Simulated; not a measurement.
# HCl (Fmmm): phonons up a ladder of methods, part 4 of 4

Which level is worth its cost for the vibrations of HCl (Fmmm)?

DFT PBEsol, scalar-relativistic, plane waves, PAW (the session's first sound run).

So far. Step 10 (Phonons at this level, level PBE, PAW): The highest optical mode at the zone centre (no LO-TO term) is -910.1 cm⁻¹, +0.9 cm⁻¹ against the base run, at a volume +20.4 % from the base. Acoustic zeros apart, the lowest mode solved is imaginary, 2131.1i cm⁻¹, so the energy falls along it. Step 11 (Relaxation at the next level, level PBE+D4, PAW …): The volume is 19.62 Å³/atom, -9.9 % against the base level.

The database entry behind the starting cell is an old determination (1933), so it need not match the best structure at ambient conditions.

### Step 12. Phonons at this level, level PBE+D4, PAW, dispersion d4

Level of this step: DFT PBE+D4, scalar-relativistic, plane waves, PAW.

Phonons at this level's own cell.

input.yaml reads:

```yaml
crystal:
  lattice:
    - [0.0, 3.573315806, 3.5733151856]
    - [1.5361991724, 0.0, 3.5733151856]
    - [1.5361991724, 3.573315806, 0.0]
  atoms:
    - { symbol: H, position: [0.0, 0.0, 0.0] }
    - { symbol: Cl, position: [0.5, 0.5, 0.5] }
kpoints:
  mp_grid: { grid: [8, 8, 8] }
hamiltonian:
  xc: pbe
  dispersion: d4
scf:
  occupations: { method: fixed }
output:
  eigenvalues: true
phonons:
  method: dfpt
  dielectric: true
  rigid_motions: translations
  raman: true
  qmesh: [2, 2, 2]
  temperatures: { t_max: 1000, t_step: 50 }
  qpath:
    path:
      - [[0.0, 0.0, 0.0], [0.49999991, 0.49999996, -4.0e-08], [-1.7e-07, 0.49999991, -0.50000009], [0.0, 0.0, 0.0], [0.0, -0.34241072, -0.34241072]]
      - [[-1.7e-07, 0.34241063, -0.65758937], [-1.7e-07, 0.49999991, -0.50000009]]
      - [[0.49999991, 0.49999996, -4.0e-08], [0.49999991, 0.24999996, -0.25000004], [-9.0e-08, -4.0e-08, -0.50000004], [0.0, 0.0, 0.0]]
    npoints: 10
```

The run is started by

```
> dft run input.yaml --threads 4 --pin off --max-ram 7168MiB --backend cpu --events-out ev --progress --plain --runs-dir out
```

Numbers of over 12 decimals in the logs are rounded to 6 here.

The log of the run:

```text
[...]
Crystal: 2 atoms, lattice volume = 39.230 Å³
Basis set: ecut = 420 eV, 777 PW (Γ), exchange–correlation on 72×72×72 points (8 copies of the dense FFT grid, shifted against one another)
Bands: 8, of which v1, the nominal top of the filled ones, is band 4 counted from 1 (3 counted from 0)
Symmetry: 16 space group operations
k-points: 150 of 512 (irreducible under 2 space group operations, time reversal used)
[...]
optical modes at Γ + LO–TO along q̂ = [0.0000, 0.0000, 1.0000]:
      ω (cm⁻¹)  modes    IR ((D/Å)²/amu)  static Raman (Å⁴/amu)  depolarisation
      -2119.45      1           942.4267                 0.0000               —
       -919.55      1             1.6645                 0.0000               —
       -894.57      1             1.6645                 0.0000               —
--- Phonons (arbitrary-q DFPT): 4 irreducible q on the 2×2×2 mesh ---
[...]
interpolated dispersion: 84 rows × 6 modes
[...]
[key lines of the parts left out:]
SCF converged after 7 iterations
Free energy (F): -1095.881286 eV
Fermi energy:    -1.793968 eV
```

Elapsed: 5.9 min, on 4 threads of Arm Neoverse V2, shared host; peak memory 4.1 GiB; 23 min of CPU time.

The highest optical mode at the zone centre (no LO-TO term) is -919.5 cm⁻¹, -8.6 cm⁻¹ against the base run, at a volume -9.9 % from the base. Acoustic zeros apart, the lowest mode solved is imaginary, 2119.9i cm⁻¹, so the energy falls along it.

The log warns of the k mesh: “the force constants stand on the 8×8×8 k-mesh, whose period is 9.23 times the interband length at k = (0.0000, -0.5000, -0.5000), direct gap 3.265 eV, under 14: take them and everything formed from them as unconverged”.

### Step 13. Comparing the runs

Times are for 4 threads of Arm Neoverse V2, shared host. Results by setting:

```tsv
no.	level	highest optical mode at the zone centre (no LO-TO term) (cm⁻¹)	volume per atom (Å³)	lowest optical zone-centre mode (cm⁻¹)	time	memory (GiB)
1	PBEsol, PAW	-911.0	21.77	-1974	15 min	5.8
2	LDA, PAW	-913.6	16.38	-1875	4.9 min	3.7
3	PBE, PAW	-910.1	26.22	-2131	2.5 min	4.4
4	PBE+D4, PAW	-919.5	19.62	-2119	5.9 min	4.1
```

The runs together. The phonon density of states by wavenumber; read off at these points; values in 1/cm⁻¹/cell:

```tsv
wavenumber (cm⁻¹)	PBEsol, PAW	LDA, PAW	PBE, PAW	PBE+D4, PAW
-1975	2.7e-4	-	2.8e-4	3.0e-4
-1825	2.9e-4	7.2e-4	2.0e-4	2.3e-4
-1675	2.1e-4	2.8e-4	1.7e-4	1.8e-4
-1525	1.8e-4	2.2e-4	1.4e-4	1.6e-4
-1325	1.4e-4	1.8e-4	1.3e-4	1.5e-4
-1175	1.5e-4	1.8e-4	1.4e-4	1.5e-4
-1025	1.7e-4	2.0e-4	1.6e-4	1.8e-4
-875	0.00571	0.00539	0.00585	0.00538
-725	0.0018	0.00188	0.00176	0.00175
-575	0.00138	0.00147	0.00137	0.00139
-375	0.00123	0.00132	0.00126	0.00123
-225	0.0033	0.00289	0.00354	0.00322
-175	0.0108	0.00965	0.0110	0.0109
-75	1.6e-4	1.5e-4	0.0012	1.8e-4
25	0.0137	0.00337	0.0120	0.00673
75	0.00888	0.0123	0.00662	0.0140
225	0.00323	0.00348	0.00271	0.00335
375	0.00305	0.00337	0.00263	0.00309
575	0.00249	0.00392	0.00212	0.00225
625	0.00541	0.00285	0.00351	0.00451
725	1.1e-4	1.2e-4	1.1e-4	1.1e-4
875	1.2e-4	1.3e-4	1.1e-4	1.2e-4
1025	1.4e-4	1.6e-4	1.3e-4	1.4e-4
1175	1.7e-4	2.1e-4	1.6e-4	2.0e-4
1325	2.3e-4	2.7e-4	2.1e-4	2.5e-4
1525	3.3e-4	4.2e-4	3.1e-4	4.0e-4
1675	5.1e-4	6.4e-4	4.9e-4	6.8e-4
1825	0.00137	0.00153	0.00585	0.00504
1875	0.00594	0.00388	0.00206	4.0e-4
1975	0	-	-	-
```

The runs together, line Cl. Partial phonon density of states, Cl against wavenumber; read off at these points; values in 1/cm⁻¹/cell:

```tsv
wavenumber (cm⁻¹)	PBEsol, PAW	LDA, PAW	PBE, PAW	PBE+D4, PAW
-1800.0	1.7e-5	1.1e-5	0	0
-1600.0	0	0	1.6e-6	1.0e-5
-1400.0	1.0e-5	1.0e-5	5.0e-6	0
-1200.0	0	0	0	0
-1000.0	0	1.0e-5	0	1.6e-6
-800.0	1.1e-4	1.2e-4	1.1e-4	1.1e-4
-600.0	3.5e-5	7.8e-5	4.3e-5	4.8e-5
-400.0	3.7e-4	7.1e-4	2.5e-4	4.5e-4
-200.0	0.00639	0.00447	0.00690	0.00597
-175.5	0.00778	0.00681	0.00743	0.00715
0.0	0.00518	0.00190	0.00736	0.00304
50.5	0.0118	0.00758	0.0110	0.0104
75.6	0.00961	0.0104	0.00859	0.0116
100.7	0.00688	0.0107	0.00623	0.00958
200.0	0.00310	0.00375	0.00239	0.00298
400.0	0.00246	0.00282	0.00223	0.00254
427.2	0.00264	0.00319	0.00242	0.00267
600.0	2.0e-5	1.3e-5	2.4e-5	3.1e-5
800.0	0	0	0	1.0e-5
1000.0	1.0e-5	0	1.0e-5	1.0e-5
1200.0	1.0e-5	4.9e-6	1.0e-5	8.3e-6
1400.0	1.0e-5	1.0e-5	1.0e-5	1.0e-5
1600.0	1.0e-5	1.0e-5	2.0e-5	1.6e-5
1800.0	2.7e-5	1.0e-5	5.7e-5	3.9e-5
2000.0	0	-	-	-
```

### Step 14. The ladder

All rungs together, with their cost.

Cost is the CPU time of the rung's last relaxation and its phonon run, which differ in method or in what they compute, so the costs are not like for like. Ladder, by row:

```tsv
level	volume (Å³/atom)	gap on mesh (eV)	highest optical mode at Γ (cm⁻¹)	lowest solved mode, acoustic zeros apart (cm⁻¹)	highest frequency (cm⁻¹)	zero-point energy (eV/cell)	mean ε∞	core-minutes
PBEsol, PAW	21.77	2.888	-911	-1974	1945	–	3.775	45.6
LDA, PAW	16.38	2.337	-913.6	-1878	1927	–	4.624	19.6
PBE, PAW	26.21	2.931	-910.1	-2131	1927	–	3.316	10.2
PBE+D4, PAW	19.61	2.692	-919.5	-2120	1879	–	4.168	23.3
```

### Step 15. Results

```
highest optical mode at the zone centre (no LO-TO term), PBEsol, PAW : -911 cm⁻¹
highest optical mode at the zone centre (no LO-TO term), LDA, PAW    : -914 cm⁻¹
highest optical mode at the zone centre (no LO-TO term), PBE, PAW    : -910 cm⁻¹
highest optical mode at the zone centre (no LO-TO term), PBE+D4, PAW : -920 cm⁻¹
```

What this shows: Across the rungs the highest optical mode at the zone centre (no LO-TO term) spans -920 cm⁻¹ (PBE+D4, PAW) to -910 cm⁻¹ (PBE, PAW), a spread of 1.0 % of the base value, while the cell spans 16.38 (LDA, PAW) to 26.22 Å³/atom (PBE, PAW). The structure has imaginary modes at every level. The phonon runs cost from 9.7 min (PBE, PAW) to 45 min (PBEsol, PAW) of CPU time. The rungs differ in method, mesh or in what they compute (field response, Raman tensors), so these times are not like for like. The lowest optical mode at Γ spans -2131 cm⁻¹ (PBE, PAW) to -1875 cm⁻¹ (LDA, PAW) (negative means imaginary). With the field response the log warns that the k mesh is coarse for the force constants too, so the frequencies may not be converged. The relaxed cell left the space group of the starting entry, even within 0.1 Å, so it may not be the phase that the entry, or a measurement on it, describes. In at least one run the field response is not settled by the k meshes in reach, so its dielectric tensor, Born charges and longitudinal modes are rough. In the phonons the program treats the change of the C6 weights of the dispersion term with coordination only in part. These are harmonic frequencies at zero temperature: anharmonic shifts, linewidths and thermal expansion are left out.

[Logs are printed without paths, hosts, clocks, repeated set-up lines and the standing remarks that a program may print on its own settings, such as how far it seeks lower states.]

[Hosts, paths, dates, database ids (printed as entryN), source tags and the programs' standing remarks are cut or masked in the printed files.]
